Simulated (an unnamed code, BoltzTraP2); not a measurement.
# Strain and the band edges of AlP

Wanted: volume and shear deformation potentials of AlP, with elastic constants from the same runs.

Program: the unnamed code. Level of theory: DFT LDA, scalar-relativistic, plane waves, PAW. Results are calculated unless marked as measured.

The database entry behind the starting cell differs from later determinations by our own check (0.1 to 0.3 % short, probably kX units), so it need not match the best structure at ambient conditions.

## Step 1: The starting structure

Symmetry: F-43m, No. 216, cubic system. The conventional cell has a = 5.451 Å, b = 5.451 Å, c = 5.451 Å, α = 90.00°, β = 90.00°, γ = 90.00°. Nearest to Al lie 4 P at 2.36 Å. Nearest to P lie 4 Al at 2.36 Å. Farther neighbours are not listed.

## Step 2: Run at the given cell

The cell keeps its given size, so that the results do not carry the functional's error in volume. Symmetry or small forces leave the ions in place.

File input.yaml:

```yaml
crystal:
  lattice:
    - [0.0, 2.7255, 2.7255]
    - [2.7255, 0.0, 2.7255]
    - [2.7255, 2.7255, 0.0]
  atoms:
    - { symbol: Al, position: [0.0, 0.0, 0.0] }
    - { symbol: P, position: [0.75, 0.75, 0.75] }
kpoints:
  mp_grid: { grid: [8, 8, 8] }
hamiltonian:
  xc: lda
scf:
  occupations: { method: gaussian, width: 0.02 }
output:
  forces: true
  stress: true
  eigenvalues: true
  populations: true
  write_density: true
  write_potential: true
  elf: true
  volumetric_format: npy
```

The run is started by

```console
$ dft run input.yaml --threads 2 --pin off --max-ram 5120MiB --backend cpu --events-out ev --progress --plain --runs-dir out
```

Numbers of over 12 decimals in the logs are rounded to 6 here.

The log of the run:

```text
Engine: dft, aarch64-unknown-linux-gnu
Pseudopotentials: kind: paw
Pseudopotential: Al, paw, valence charge 3, recommended cutoff 420 eV (normal), Al.paw
Pseudopotential: P, paw, valence charge 5, recommended cutoff 420 eV (normal), P.paw
Functional definition: SPW92
  exchange = slater_x
  correlation = pw_c
Crystal: 2 atoms, lattice volume = 40.492 Å³
Basis set: ecut = 420 eV, 749 PW (Γ)
[...]
k-point 1: bands = ["-6.4492", "3.6645", "4.7633", "4.7633", "8.4977", "9.6796", "9.6796", "9.9022"]
  k-point 2: bands = ["-5.9585", "1.6955", "4.4666", "4.4666", "8.1132", "9.9826", "9.9826", "11.7205"]
  k-point 28: bands = ["-4.1923", "-0.0563", "1.6863", "2.0492", "9.1313", "10.7762", "10.9241", "11.1825"]
--- Löwdin populations: 2 sites ---
  site symbol       q [e]
     0     Al      2.6259
     1      P      5.3160
  spilling = 0.007269 (of n_electrons = 8.000000)
[key lines of the parts left out:]
SCF converged after 6 iterations
Free energy (F): -1240.040365 eV
Fermi energy:    5.632187 eV
P = ⅓ Tr σ = -0.8308 GPa (-8.308 kbar)
```

The job ended after 0.97 s (2 threads of Arm Neoverse V1, shared host; peak memory 0.27 GiB).

This step gave:

```yaml
free_energy: -1240.0404 eV
pressure: -0.8308 GPa
energy_per_atom: -620.0202 eV
volume_per_atom: 20.25 Å³
vbm_k: 0, 0, 0
cbm_k: 0, -0.5, -0.5
gap_on_the_ground_state_mesh: 1.437 eV
direct_gap_on_the_ground_state_mesh: 3.148 eV
```

At this level the gap is 1.44 eV on the k-mesh of the self-consistent run, which can miss the band edges.

## Step 3: Effective masses

Central differences along 13 directions give the curvature at each extremum. Two step lengths are used, which the caption names.

input.yaml, the sections that differ from step 2:

```yaml
scf:
  occupations: { method: gaussian, width: 0.01 }
  n_extra_bands: 8
output:
  eigenvalues: true
  eigenstates:
    kpoints:
      - [0.0, -0.5, -0.5]
      - [0.0, -0.496529786, -0.496529786]
      - [0.003470214, -0.5, -0.496529786]
      - [0.003470214, -0.496529786, -0.5]
      - [0.002453812, -0.497546188, -0.495092376]
      - [-0.002453812, -0.497546188, -0.5]
      - [0.002453812, -0.495092376, -0.497546188]
      - [-0.002453812, -0.5, -0.497546188]
      [... 98 more points cut here ...]
checkpoint:
  read: start.run
  write: ck
  compress: false
  write_wavefunctions: false
  write_every: 100000
# crystal, kpoints, hamiltonian: as in step 2
```

The log of the run:

```text
[...]
Crystal: 2 atoms, lattice volume = 40.492 Å³
Basis set: ecut = 420 eV, 749 PW (Γ)
Bands: 12, of which v1, the nominal top of the filled ones, is band 4 counted from 1 (3 counted from 0)
Symmetry: 24 space group operations
[...]
k-points: 29 of 512 (time reversal used)
[...]
E sigma→0 (E₀):  -1240.040365 eV
Fermi energy:    5.632182 eV
[...]
--- Band table (eV; the first three rows and the last of 29) ---
  k-point 0: bands = [-6.6233, 4.9135, 4.9135, 4.9135, 8.0616, 9.3956, 9.3956, 9.3956, ... 4 higher]
  k-point 1: bands = [-6.4492, 3.6645, 4.7633, 4.7633, 8.4977, 9.6795, 9.6795, 9.9022, ... 4 higher]
  k-point 2: bands = [-5.9585, 1.6955, 4.4666, 4.4666, 8.1132, 9.9826, 9.9826, 11.7205, ... 4 higher]
  k-point 28: bands = [-4.1923, -0.0563, 1.6863, 2.0492, 9.1313, 10.7762, 10.9241, 11.1825, ... 4 higher]
[key lines of the parts left out:]
SCF converged after 2 iterations
Free energy (F): -1240.040365 eV
```

Run time: 2.5 s. Hardware: 2 threads; peak memory 0.26 GiB; 4.7 s of CPU time.

This step gave:

```yaml
gap: 1.438 eV
least_direct_gap_at_the_extrema: 3.148 eV
```

Principal masses from central differences at 0.008 and 0.03 1/Å; none where several bands meet, where no mass tensor could be fitted or where the gap at the point is too small for a parabola. Band extrema:

```
      band  point  k1    k2    k3  valleys in the zone  degeneracy  E - E_VBM (eV)  direct gap there (eV)  m1 (m_e)  m2 (m_e)  m3 (m_e)  DOS mass of one valley (m_e)  conductivity mass (m_e)  non-parabolicity (1/eV)
conduction      X   0  -0.5  -0.5                    3           1           1.438                  3.562     0.243     0.243      0.78                         0.358                    0.315                        -
   valence      Γ   0     0     0                    1           3               0                  3.148         -         -         -                             -                        -                        -
```

The refined gap is 1.438 eV, within a few meV of the value on the ground-state mesh. The valence top is threefold here, which spin–orbit coupling would split.

## Step 4: Strained cell: uniform, +0.5 %

Uniform scaling of the cell gives the volume potentials and the stiffness against it.

The cell differs from the one that the last finished run ended in (a 3.854 → 3.874 Å, b 3.854 → 3.874 Å, c 3.854 → 3.874 Å).

input.yaml, the sections that differ from step 3:

```yaml
crystal:
  lattice:
    - [0.0, 2.7391275, 2.7391275]
    - [2.7391275, 0.0, 2.7391275]
    - [2.7391275, 2.7391275, 0.0]
  atoms:
    - { symbol: Al, position: [0.0, 0.0, 0.0] }
    - { symbol: P, position: [0.75, 0.75, 0.75] }
output:
  forces: true
  stress: true
  eigenvalues: true
  eigenstates:
    kpoints: [[0.0, 0.5, 0.5], [0.5, 0.0, 0.5], [0.5, 0.5, 0.0], [0.0, 0.0, 0.0]]
  write_potential: true
  volumetric_format: npy
# kpoints, hamiltonian, scf: as in step 3
# checkpoint: removed
```

The log of the run:

```text
[...]
Crystal: 2 atoms, lattice volume = 41.102 Å³
Basis set: ecut = 420 eV, 821 PW (Γ)
Bands: 12, of which v1, the nominal top of the filled ones, is band 4 counted from 1 (3 counted from 0)
Symmetry: 24 space group operations
[...]
k-points: 29 of 512 (time reversal used)
[...]
P = ⅓ Tr σ = -2.0872 GPa (-20.872 kbar)
--- Band table (eV; the first three rows and the last of 29) ---
  k-point 0: bands = [-6.6814, 4.7700, 4.7700, 4.7700, 7.7908, 9.2313, 9.2313, 9.2313, ... 4 higher]
  k-point 1: bands = [-6.5103, 3.5250, 4.6220, 4.6220, 8.2646, 9.5114, 9.5114, 9.6987, ... 4 higher]
  k-point 2: bands = [-6.0286, 1.5783, 4.3288, 4.3288, 7.9085, 9.8170, 9.8170, 11.4809, ... 4 higher]
  k-point 28: bands = [-4.3051, -0.1621, 1.5985, 1.9547, 8.9848, 10.5588, 10.7713, 10.9873, ... 4 higher]
[key lines of the parts left out:]
SCF converged after 6 iterations
Free energy (F): -1240.034772 eV
Fermi energy:    5.502791 eV
```

Run time: 1.7 s. Hardware: 2 threads; peak memory 0.28 GiB.

From the run's Fermi level; bands 1 to 4 are filled. Levels at the listed points:

```
 k1   k2   k3  band 2 (eV)  band 3 (eV)  band 4 (eV)  band 5 (eV)  band 6 (eV)  band 7 (eV)
  0  0.5  0.5       -6.051       -2.827       -2.827       0.7328        1.602        10.06
0.5    0  0.5       -6.051       -2.827       -2.827       0.7328        1.602        10.06
0.5  0.5    0       -6.051       -2.827       -2.827       0.7328        1.602        10.06
  0    0    0      -0.7328      -0.7328      -0.7328        2.288        3.728        3.728
```

The pressure is -2.09 GPa.

The run ends at a pressure of -2.09 GPa.

## Step 5: Strained cell: uniform, -0.5 %

The same strain reversed: the difference of the two runs gives the linear term.

The cell differs from the one that the last finished run ended in (a 3.874 → 3.835 Å, b 3.874 → 3.835 Å, c 3.874 → 3.835 Å).

input.yaml, as its differences from that of step 4:

```diff
@@ -2,5 +2,5 @@
   lattice:
-    - [0.0, 2.7391275, 2.7391275]
-    - [2.7391275, 0.0, 2.7391275]
-    - [2.7391275, 2.7391275, 0.0]
+    - [0.0, 2.7118725, 2.7118725]
+    - [2.7118725, 0.0, 2.7118725]
+    - [2.7118725, 2.7118725, 0.0]
   atoms:
```

The log of the run:

```text
[...]
Crystal: 2 atoms, lattice volume = 39.888 Å³
Basis set: ecut = 420 eV, 749 PW (Γ)
Bands: 12, of which v1, the nominal top of the filled ones, is band 4 counted from 1 (3 counted from 0)
Symmetry: 24 space group operations
[...]
k-points: 29 of 512 (time reversal used)
[...]
P = ⅓ Tr σ = 0.5132 GPa (5.132 kbar)
--- Band table (eV; the first three rows and the last of 29) ---
  k-point 0: bands = [-6.5642, 5.0595, 5.0595, 5.0595, 8.3363, 9.5623, 9.5623, 9.5623, ... 4 higher]
  k-point 1: bands = [-6.3871, 3.8062, 4.9073, 4.9073, 8.7315, 9.8504, 9.8504, 10.1124, ... 4 higher]
  k-point 2: bands = [-5.8873, 1.8147, 4.6070, 4.6070, 8.3204, 10.1506, 10.1506, 11.9646, ... 4 higher]
  k-point 28: bands = [-4.0775, 0.0515, 1.7757, 2.1454, 9.2803, 10.9964, 11.0797, 11.3801, ... 4 higher]
[key lines of the parts left out:]
SCF converged after 6 iterations
Free energy (F): -1240.040999 eV
Fermi energy:    5.763791 eV
```

The job ended after 1.2 s (2 threads; peak memory 0.28 GiB; 2.2 s of CPU time).

From the run's Fermi level; bands 1 to 4 are filled. Levels at the listed points:

```
 k1   k2   k3  band 2 (eV)  band 3 (eV)  band 4 (eV)  band 5 (eV)  band 6 (eV)  band 7 (eV)
  0  0.5  0.5       -6.124        -2.86        -2.86       0.7043        1.622        10.34
0.5    0  0.5       -6.124        -2.86        -2.86       0.7043        1.622        10.34
0.5  0.5    0       -6.124        -2.86        -2.86       0.7043        1.622        10.34
  0    0    0      -0.7043      -0.7043      -0.7043        2.572        3.799        3.799
```

The pressure is 0.51 GPa.

The run ends at a pressure of 0.51 GPa.

## Step 6: Strained cell: along z, +0.5 %

A stretch along z lowers the symmetry: it can split degenerate edges and shift valleys on the z axis against those on x and y.

The cell differs from the one that the last finished run ended in (a 3.835 → 3.864 Å, b 3.835 → 3.864 Å, c 3.835 → 3.854 Å).

input.yaml, as its differences from that of step 5:

```diff
@@ -2,5 +2,5 @@
   lattice:
-    - [0.0, 2.7118725, 2.7118725]
-    - [2.7118725, 0.0, 2.7118725]
-    - [2.7118725, 2.7118725, 0.0]
+    - [0.0, 2.7255, 2.7391275]
+    - [2.7255, 0.0, 2.7391275]
+    - [2.7255, 2.7255, 0.0]
   atoms:
```

The log of the run:

```text
[...]
Crystal: 2 atoms, lattice volume = 40.694 Å³
Basis set: ecut = 420 eV, 805 PW (Γ)
Bands: 12, of which v1, the nominal top of the filled ones, is band 4 counted from 1 (3 counted from 0)
Symmetry: 8 space group operations
[...]
k-points: 59 of 512 (time reversal used)
[...]
P = ⅓ Tr σ = -1.2595 GPa (-12.595 kbar)
--- Band table (eV; the first three rows and the last of 59) ---
  k-point 0: bands = [-6.6427, 4.8495, 4.8734, 4.8734, 7.9707, 9.3387, 9.3387, 9.3447, ... 4 higher]
  k-point 1: bands = [-6.4696, 3.6178, 4.7058, 4.7263, 8.4199, 9.6227, 9.6235, 9.8343, ... 4 higher]
  k-point 2: bands = [-5.9819, 1.6563, 4.4055, 4.4354, 8.0444, 9.9161, 9.9385, 11.6402, ... 4 higher]
  k-point 58: bands = [-4.2932, -0.5087, 2.7742, 2.7742, 6.3298, 7.2279, 15.7498, 15.7498, ... 4 higher]
[key lines of the parts left out:]
SCF converged after 6 iterations
Free energy (F): -1240.038906 eV
Fermi energy:    5.588558 eV
```

It took 2.1 s on 2 threads; peak memory 0.3 GiB.

From the run's Fermi level; bands 1 to 4 are filled. Levels at the listed points:

```
 k1   k2   k3  band 2 (eV)  band 3 (eV)  band 4 (eV)  band 5 (eV)  band 6 (eV)  band 7 (eV)
  0  0.5  0.5       -6.063       -2.849       -2.849       0.7152        1.594         10.1
0.5    0  0.5       -6.063       -2.849       -2.849       0.7152        1.594         10.1
0.5  0.5    0       -6.097       -2.814       -2.814       0.7413        1.639        10.16
  0    0    0       -0.739      -0.7152      -0.7152        2.382         3.75         3.75
```

The run ends at a pressure of -1.26 GPa.

## Step 7: Strained cell: along z, -0.5 %

The same strain reversed: the difference of the two runs gives the linear term.

The cell differs from the one that the last finished run ended in (a 3.864 → 3.845 Å, b 3.864 → 3.845 Å, γ 59.8 → 60.2°).

input.yaml, as its differences from that of step 6:

```diff
@@ -2,4 +2,4 @@
   lattice:
-    - [0.0, 2.7255, 2.7391275]
-    - [2.7255, 0.0, 2.7391275]
+    - [0.0, 2.7255, 2.7118725]
+    - [2.7255, 0.0, 2.7118725]
     - [2.7255, 2.7255, 0.0]
```

The log of the run:

```text
[...]
Crystal: 2 atoms, lattice volume = 40.289 Å³
Basis set: ecut = 420 eV, 749 PW (Γ)
Bands: 12, of which v1, the nominal top of the filled ones, is band 4 counted from 1 (3 counted from 0)
Symmetry: 8 space group operations
[...]
k-points: 59 of 512 (time reversal used)
[...]
P = ⅓ Tr σ = -0.3931 GPa (-3.931 kbar)
--- Band table (eV; the first three rows and the last of 59) ---
  k-point 0: bands = [-6.6036, 4.9541, 4.9541, 4.9777, 8.1527, 9.4471, 9.4531, 9.4531, ... 4 higher]
  k-point 1: bands = [-6.4286, 3.7115, 4.8008, 4.8214, 8.5756, 9.7353, 9.7370, 9.9721, ... 4 higher]
  k-point 2: bands = [-5.9348, 1.7351, 4.4982, 4.5282, 8.1817, 10.0267, 10.0502, 11.8014, ... 4 higher]
  k-point 58: bands = [-4.1940, -0.3999, 2.8034, 2.8034, 6.3724, 7.2609, 15.9145, 15.9145, ... 4 higher]
[key lines of the parts left out:]
SCF converged after 6 iterations
Free energy (F): -1240.041004 eV
Fermi energy:    5.675026 eV
```

Run time: 2 s. Hardware: 2 threads; peak memory 0.29 GiB; 3.9 s of CPU time.

From the run's Fermi level; bands 1 to 4 are filled. Levels at the listed points:

```
 k1   k2   k3  band 2 (eV)  band 3 (eV)  band 4 (eV)  band 5 (eV)  band 6 (eV)  band 7 (eV)
  0  0.5  0.5        -6.11       -2.837       -2.836       0.7237        1.632         10.2
0.5    0  0.5        -6.11       -2.837       -2.836       0.7237        1.632         10.2
0.5  0.5    0       -6.075       -2.872       -2.872       0.6973        1.586        10.24
  0    0    0      -0.7209      -0.7209      -0.6973        2.478        3.772        3.778
```

The run ends at a pressure of -0.39 GPa.

## Step 8: Strained cell: shear along [111], +0.5 %

A shear along [111] gives the trigonal potential and C44. The ions follow it, since the sublattices can shift against each other.

The cell differs from the one that the last finished run ended in (a 3.845 → 3.874 Å, b 3.845 → 3.874 Å, c 3.854 → 3.874 Å, α 59.9 → 59.3°, β 59.9 → 59.3°, γ 60.2 → 59.3°).

input.yaml, the sections that differ from step 7:

```yaml
crystal:
  lattice:
    - [0.027255, 2.7391275, 2.7391275]
    - [2.7391275, 0.027255, 2.7391275]
    - [2.7391275, 2.7391275, 0.027255]
  atoms:
    - { symbol: Al, position: [0.0, 0.0, 0.0] }
    - { symbol: P, position: [0.75, 0.75, 0.75] }
relax:
  adjacent_minimum: "off"
  f_tol: 0.002
  max_steps: 30
# kpoints, hamiltonian, scf, output: as in step 7
```

The log of the run:

```text
[...]
k-point 64: bands = [-4.9689, -0.7218, 4.2193, 4.2193, 7.7242, 9.7248, 9.7248, 13.0736, ... 4 higher]
--- Relaxed structure (3 steps of the walk, 3 accepted, 0 SCFs on fresh bases) ---
  F+E_penalty+E_count = -1240.03804801 eV   max|allowed force component| = 3.831e-4 eV/Å
  atoms:
    - { symbol: Al, position: [-0.000725874, -0.000725874, -0.000725874] }
    - { symbol: P, position: [0.750726, 0.750726, 0.750726] }
[key lines of the parts left out:]
SCF converged after 4 iterations
Free energy (F): -1240.038048 eV
Fermi energy:    5.651465 eV
P = ⅓ Tr σ = -0.8278 GPa (-8.278 kbar)
```

It took 5.5 s on 2 threads; peak memory 0.32 GiB.

From the run's Fermi level; bands 1 to 4 are filled. Levels at the listed points:

```
 k1   k2   k3  band 2 (eV)  band 3 (eV)  band 4 (eV)  band 5 (eV)  band 6 (eV)  band 7 (eV)
  0  0.5  0.5       -6.105       -2.921       -2.801       0.6944          1.6        10.16
0.5    0  0.5       -6.105       -2.921       -2.801       0.6944          1.6        10.16
0.5  0.5    0       -6.105       -2.921       -2.801       0.6944          1.6        10.16
  0    0    0      -0.8209      -0.6943      -0.6943        2.391        3.642        3.808
```

The relaxation ends 0.5 meV an atom lower, with a largest force component of 3.8e-4 eV/Å.

[end of part 1 of 2]

[Launcher and loader lines and one remark on files are left out of these logs.]

[Logs are printed without paths, hosts, clocks, repeated set-up lines and the standing remarks that a program may print on its own settings, such as how far it seeks lower states.]

[Hosts, paths, dates, database ids (printed as entryN), source tags and the programs' standing remarks are cut or masked in the printed files.]
